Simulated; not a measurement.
# Mn3O4 (Hausmannite): how far a computed U hangs on its recipe

Aim: a Hubbard U for Mn in Mn3O4 (Hausmannite) from linear response, and how it converges.

Main program and level: unnamed code; functionals named at each step; plane waves, collinear spin, no spin–orbit coupling.

Most raw output is cut from this account.

In doubt: warnings of the run leave room for a lower electronic state (step 2), so energies may not be the lowest and differences between runs may mislead.

**1. Starting point**

It takes space group I4_1/amd (No. 141, tetragonal). The conventional cell has a = 5.765 Å, b = 5.765 Å, c = 9.442 Å, α = 90.00°, β = 90.00°, γ = 90.00°. Nearest to Mn lie 4 O at 2.04 Å. Nearest to Mn lie 6 O at 1.93 to 2.28 Å. Nearest to O lie 4 Mn at 1.93 to 2.28 Å. Farther neighbours and most contacts between anions are not listed.

**2. The reference order**

The response depends on the magnetic state, so a state is chosen first, with a typed U.

One start converged, under PBE with U = 4.08 eV on Mn d.

input.yaml

```yaml
crystal:
  lattice:
    - [-2.8825, 2.8825, 4.721]
    - [2.8825, -2.8825, 4.721]
    - [2.8825, 2.8825, -4.721]
  atoms:
    - { symbol: Mn, position: [0.0, 0.0, 0.0], spin: 4.5 }
    - { symbol: Mn, position: [0.75, 0.25, 0.5], spin: 4.5 }
    - { symbol: Mn, position: [0.875, 0.625, 0.25], spin: 4.5 }
    - { symbol: Mn, position: [0.375, 0.625, 0.25], spin: -4.5 }
    - { symbol: Mn, position: [0.375, 0.625, 0.75], spin: -4.5 }
    - { symbol: Mn, position: [0.375, 0.125, 0.75], spin: -4.5 }
    - { symbol: O, position: [0.6061, 0.3839, 0.2222] }
    - { symbol: O, position: [0.1339, 0.4117, 0.2778] }
    - { symbol: O, position: [0.1617, 0.3839, 0.7778] }
    - { symbol: O, position: [0.1339, 0.8561, 0.7222] }
    - { symbol: O, position: [0.1439, 0.8661, 0.2778] }
    - { symbol: O, position: [0.6161, 0.3939, 0.7778] }
    - { symbol: O, position: [0.5883, 0.8661, 0.7222] }
    - { symbol: O, position: [0.6161, 0.8383, 0.2222] }
magnetization:
  spin_polarized: true
kpoints:
  mp_grid: { grid: [6, 6, 6] }
hamiltonian:
  xc: pbe
  hubbard: { sites: [{ species: Mn, l: d, u_eff: 4.08 }] }
scf:
  occupations: { method: fermi_dirac, width: 0.05 }
output:
  eigenvalues: true
```

The run is started by

```
dft run input.yaml --threads 8 --pin off --max-ram 40960MiB --backend cuda --events-out ev --progress --plain --runs-dir out --max-vram 78GiB
```

It took 8.1 s on 1 × NVIDIA GB200 with 8 threads of Arm Neoverse V2, shared host; peak memory 1.3 GiB.

Spin moment in the sphere by atom:

| atom | spin moment in the sphere (μB) |
| --- | --- |
| Mn1 | 4.02 |
| Mn2 | 4.02 |
| Mn3 | 3.38 |
| Mn4 | -3.31 |
| Mn5 | -3.30 |
| Mn6 | -3.31 |
| O7 | 0.08 |
| O8 | -0.02 |
| O9 | 0.01 |
| O10 | -0.02 |
| O11 | 0.08 |
| O12 | -0.02 |
| O13 | 0.01 |
| O14 | -0.02 |

**3. PBE, one cell**

The cheapest recipe shifts the site in the one cell.

input.yaml

```yaml
crystal:
  lattice:
    - [-2.8825, 2.8825, 4.721]
    - [2.8825, -2.8825, 4.721]
    - [2.8825, 2.8825, -4.721]
  atoms:
    - { symbol: Mn, position: [0.0, 0.0, 0.0], spin: 4.4 }
    - { symbol: Mn, position: [0.75, 0.25, 0.5], spin: 4.4 }
    - { symbol: Mn, position: [0.875, 0.625, 0.25], spin: 3.7 }
    - { symbol: Mn, position: [0.375, 0.625, 0.25], spin: -3.6 }
    - { symbol: Mn, position: [0.375, 0.625, 0.75], spin: -3.6 }
    - { symbol: Mn, position: [0.375, 0.125, 0.75], spin: -3.6 }
    - { symbol: O, position: [0.6061, 0.3839, 0.2222] }
    - { symbol: O, position: [0.1339, 0.4117, 0.2778] }
    - { symbol: O, position: [0.1617, 0.3839, 0.7778] }
    - { symbol: O, position: [0.1339, 0.8561, 0.7222] }
    - { symbol: O, position: [0.1439, 0.8661, 0.2778] }
    - { symbol: O, position: [0.6161, 0.3939, 0.7778] }
    - { symbol: O, position: [0.5883, 0.8661, 0.7222] }
    - { symbol: O, position: [0.6161, 0.8383, 0.2222] }
magnetization:
  spin_polarized: true
kpoints:
  mp_grid: { grid: [5, 5, 5] }
hamiltonian:
  xc: pbe
  hubbard: { sites: [{ species: Mn, l: d, u_eff: linear-response }] }
scf:
  occupations: { method: fermi_dirac, width: 0.05 }
output:
  eigenvalues: true
```

Run time: 34 s. Hardware: 1 × NVIDIA GB200 with 8 threads; peak memory 2.4 GiB.

Bare and screened response, and U:

| site | electrons | χ₀ (1/eV) | χ (1/eV) | U (eV) |
| --- | --- | --- | --- | --- |
| Mn1 and 1 alike | 5.317 | -0.2114 | -0.09754 | 5.46 |
| Mn3 | 5.187 | -0.3356 | -0.1183 | 5.45 |
| Mn4 and 1 alike | 5.202 | -0.3445 | -0.1218 | 5.28 |
| Mn5 | 5.220 | -0.3711 | -0.1240 | 5.33 |

For Mn1 the on-site elements alone give 1/χ₀ − 1/χ = 5.52 eV, the inverses of the full matrices 5.33 eV, and the program reports 5.46 eV, after an interpolation towards a dense mesh that it makes on unshifted meshes and on single cells of several shells. The state, moments and gap printed next belong to the closing SCF at this U.

Numbers from this step:

* net moment: 2 μB
* final state: ferrimagnetic
* largest moment: 4.053 μB

The Mn sites end unlike, with moments from 3.36 to 4.05 μB.

U on Mn is 5.38 eV, as a mean over unlike sites. All images of the site are shifted together here, so the value is not converged.

**4. PBE, q-mesh 2×2×2**

A mesh of wavevectors stands for a supercell in which the shifted site is farther from its images.

Changes to input.yaml since step 3:

```diff
@@ -23,6 +23,8 @@
 kpoints:
-  mp_grid: { grid: [5, 5, 5] }
+  mp_grid: { grid: [6, 6, 6] }
 hamiltonian:
   xc: pbe
-  hubbard: { sites: [{ species: Mn, l: d, u_eff: linear-response }] }
+  hubbard:
+    sites: [{ species: Mn, l: d, u_eff: linear-response }]
+    lr: { qmesh: [2, 2, 2] }
 scf:
```

The job ended after 9.9 min (1 × NVIDIA GB200 with 8 threads; peak memory 7.6 GiB).

The response of each shell:

| site | electrons | χ₀ (1/eV) | χ (1/eV) | U (eV) |
| --- | --- | --- | --- | --- |
| Mn1 and 1 alike | 5.317 | -0.2137 | -0.09772 | 5.51 |
| Mn3 | 5.187 | -0.3436 | -0.1184 | 5.51 |
| Mn4 and 1 alike | 5.202 | -0.3531 | -0.1219 | 5.35 |
| Mn5 | 5.220 | -0.3780 | -0.1243 | 5.37 |

For Mn1 the on-site elements alone give 1/χ₀ − 1/χ = 5.55 eV, the inverses of the full matrices 5.50 eV, and the program reports 5.51 eV. The state, moments and gap printed next belong to the closing SCF at this U.

Read from the output:

* net moment: 2 μB
* final state: ferrimagnetic
* largest moment: 4.054 μB

The Mn sites end unlike, with moments from 3.37 to 4.05 μB.

U on Mn is 5.44 eV here against 5.38 eV (+1 %) in the run that differs in the way the response is sampled and in its k-mesh (PBE, one cell), at 18 times its wall time.

**5. PBE, shifted q-mesh 2×2×2**

A mesh of wavevectors stands for a supercell in which the shifted site is farther from its images; shifted off q = 0, it leaves out the wavevector at which all images move together.

Changes to input.yaml since step 4:

```diff
@@ -23,3 +23,3 @@
 kpoints:
-  mp_grid: { grid: [6, 6, 6] }
+  mp_grid: { grid: [8, 8, 8] }
 hamiltonian:
@@ -28,3 +28,3 @@
     sites: [{ species: Mn, l: d, u_eff: linear-response }]
-    lr: { qmesh: [2, 2, 2] }
+    lr: { qmesh: [2, 2, 2], qmesh_shift: [0.5, 0.5, 0.5] }
 scf:
```

Wall time 23 min (1 × NVIDIA GB200 with 8 threads); peak memory 29 GiB; 2.9 h of CPU time.

The response of each shell:

| site | electrons | χ₀ (1/eV) | χ (1/eV) | U (eV) |
| --- | --- | --- | --- | --- |
| Mn1 and 1 alike | 5.317 | -0.2137 | -0.09772 | 5.51 |
| Mn3 | 5.187 | -0.3437 | -0.1184 | 5.51 |
| Mn4 and 1 alike | 5.202 | -0.3532 | -0.1219 | 5.36 |
| Mn5 | 5.220 | -0.3780 | -0.1243 | 5.37 |

For Mn1 the on-site elements alone give 1/χ₀ − 1/χ = 5.55 eV, the inverses of the full matrices 5.51 eV, and the program reports 5.51 eV. The state, moments and gap printed next belong to the closing SCF at this U.

Read from the output:

```
net moment     : 2 μB
final state    : ferrimagnetic
largest moment : 4.054 μB
```

The Mn sites end unlike, with moments from 3.37 to 4.05 μB.

U on Mn is 5.44 eV here against 5.44 eV (+0.0 %) in the run that differs in the way the response is sampled and in its k-mesh (PBE, q-mesh 2×2×2), at 2.3 times its wall time. Only one of the two values carries the program's interpolation, which is part of the difference.

**6. Side by side**

| run | k-mesh | state of the response | U(Mn) (eV) | largest moment at that U (μB) | wall time |
| --- | --- | --- | --- | --- | --- |
| PBE, one cell | 5×5×5 | chosen order | 5.38 | 4.05 | 34 s |
| PBE, q-mesh 2×2×2 | 6×6×6 | chosen order | 5.44 | 4.05 | 9.9 min |
| PBE, shifted q-mesh 2×2×2 | 8×8×8 | chosen order | 5.44 | 4.05 | 23 min |

**7. Results**

```
U(Mn), one-shot value on the finest mesh : 5.44 eV
range of U(Mn) over these recipes        : 5.38 to 5.44 eV
```

**Reading.** Linear response puts U for Mn in Mn3O4 (Hausmannite) at 5.4 eV (PBE, shifted q-mesh 2×2×2), and the recipes tried spread from 5.4 to 5.4 eV. The cheapest one-shot value (PBE, one cell) is 5.38 eV and that on the finest mesh (PBE, shifted q-mesh 2×2×2) 5.44 eV, -1 % apart, at 41 times the wall time. Where the cell holds unlike sites of an element, U is their mean. The magnetic states on which the responses were measured: chosen order; 1 start finished among the 1 run to choose the order.

[Logs and program files are shortened in this print: banners, set-up blocks, solver, clock and traceback lines can be left out without a mark of their own.]

[Logs are printed without paths, hosts, clocks, repeated set-up lines and the standing remarks that a program may print on its own settings, such as how far it seeks lower states.]

[Hosts, paths, dates, database ids (printed as entryN), source tags and the programs' standing remarks are cut or masked in the printed files.]

[Where a cell is said to come from a database of computed structures, the database is the Materials Project.]
